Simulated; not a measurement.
Records of electronic-structure calculations.

```cif
data_laag
_symmetry_space_group_name_H-M 'Pm-3m'
_symmetry_Int_Tables_number 221
_cell_length_a 3.7499
_cell_length_b 3.7499
_cell_length_c 3.7499
_cell_angle_alpha 90.000
_cell_angle_beta 90.000
_cell_angle_gamma 90.000
_cell_volume 52.73
loop_
_atom_site_label
_atom_site_type_symbol
_atom_site_symmetry_multiplicity
_atom_site_Wyckoff_symbol
_atom_site_fract_x
_atom_site_fract_y
_atom_site_fract_z
_atom_site_occupancy
La1 La 1 b 0.50000 0.50000 0.50000 1
Ag1 Ag 1 a 0.00000 0.00000 0.00000 1
_calc_subject 'LaAg (Pm-3m): converging λ and the resistivity'
_calc_method 'DFT PBEsol, scalar-relativistic, plane waves, PAW'
_calc_program 'unnamed code'
_calc_settings_of_one_run 'cutoff 420 eV, 4×4×4 k-mesh, Methfessel-Paxton occupations, smearing width 0.2 eV, 8×8×8 scattering mesh, 2×2×2 q-mesh'
_calc_cost '12 runs, 6.7 min in all on 4 threads of Arm Neoverse V1, shared host (the runs of this entry)'
_calc_notes 'The program’s warnings: eigensolver not converged. The resistivity is not converged: the component that moves most changes by 11 % between the two finest meshes at 300 K. In the run quoted no mode is imaginary at the wavevectors of the 2×2×2 mesh; another run of the session found or stopped at an imaginary mode. Only scattering by harmonic phonons counts; impurities, grain boundaries and thermal expansion are left out.'
_calc_run 'PBEsol, q 2×2×2, k 4×4×4, scattering 8×8×8 (k mesh 4×4×4)'
_calc_coupling_constant_lambda '0.556'
_calc_log_mean_phonon_energy_omega_log '7.82 meV'
_calc_states_at_the_fermi_level '1.02 states/eV/spin/cell'
_calc_resistivity_at_300_k '28.1 μΩ cm'
_calc_drude_plasma_energy '4.86 eV'
_calc_resistivity_times_mean_free_path '10.9 × 10⁻¹⁶ Ω m²'
_calc_hall_coefficient_at_300_k '9.9 × 10⁻¹¹ m³/C'
_calc_change_between_its_two_finest_scattering_meshes 'λ 12 %, resistivity at 300 K 11 %'
_calc_time_of_that_run '31 s'
```

[Logs are printed without paths, hosts, clocks, repeated set-up lines and the standing remarks that a program may print on its own settings, such as how far it seeks lower states.]

[Hosts, paths, dates, database ids (printed as entryN), source tags and the programs' standing remarks are cut or masked in the printed files.]
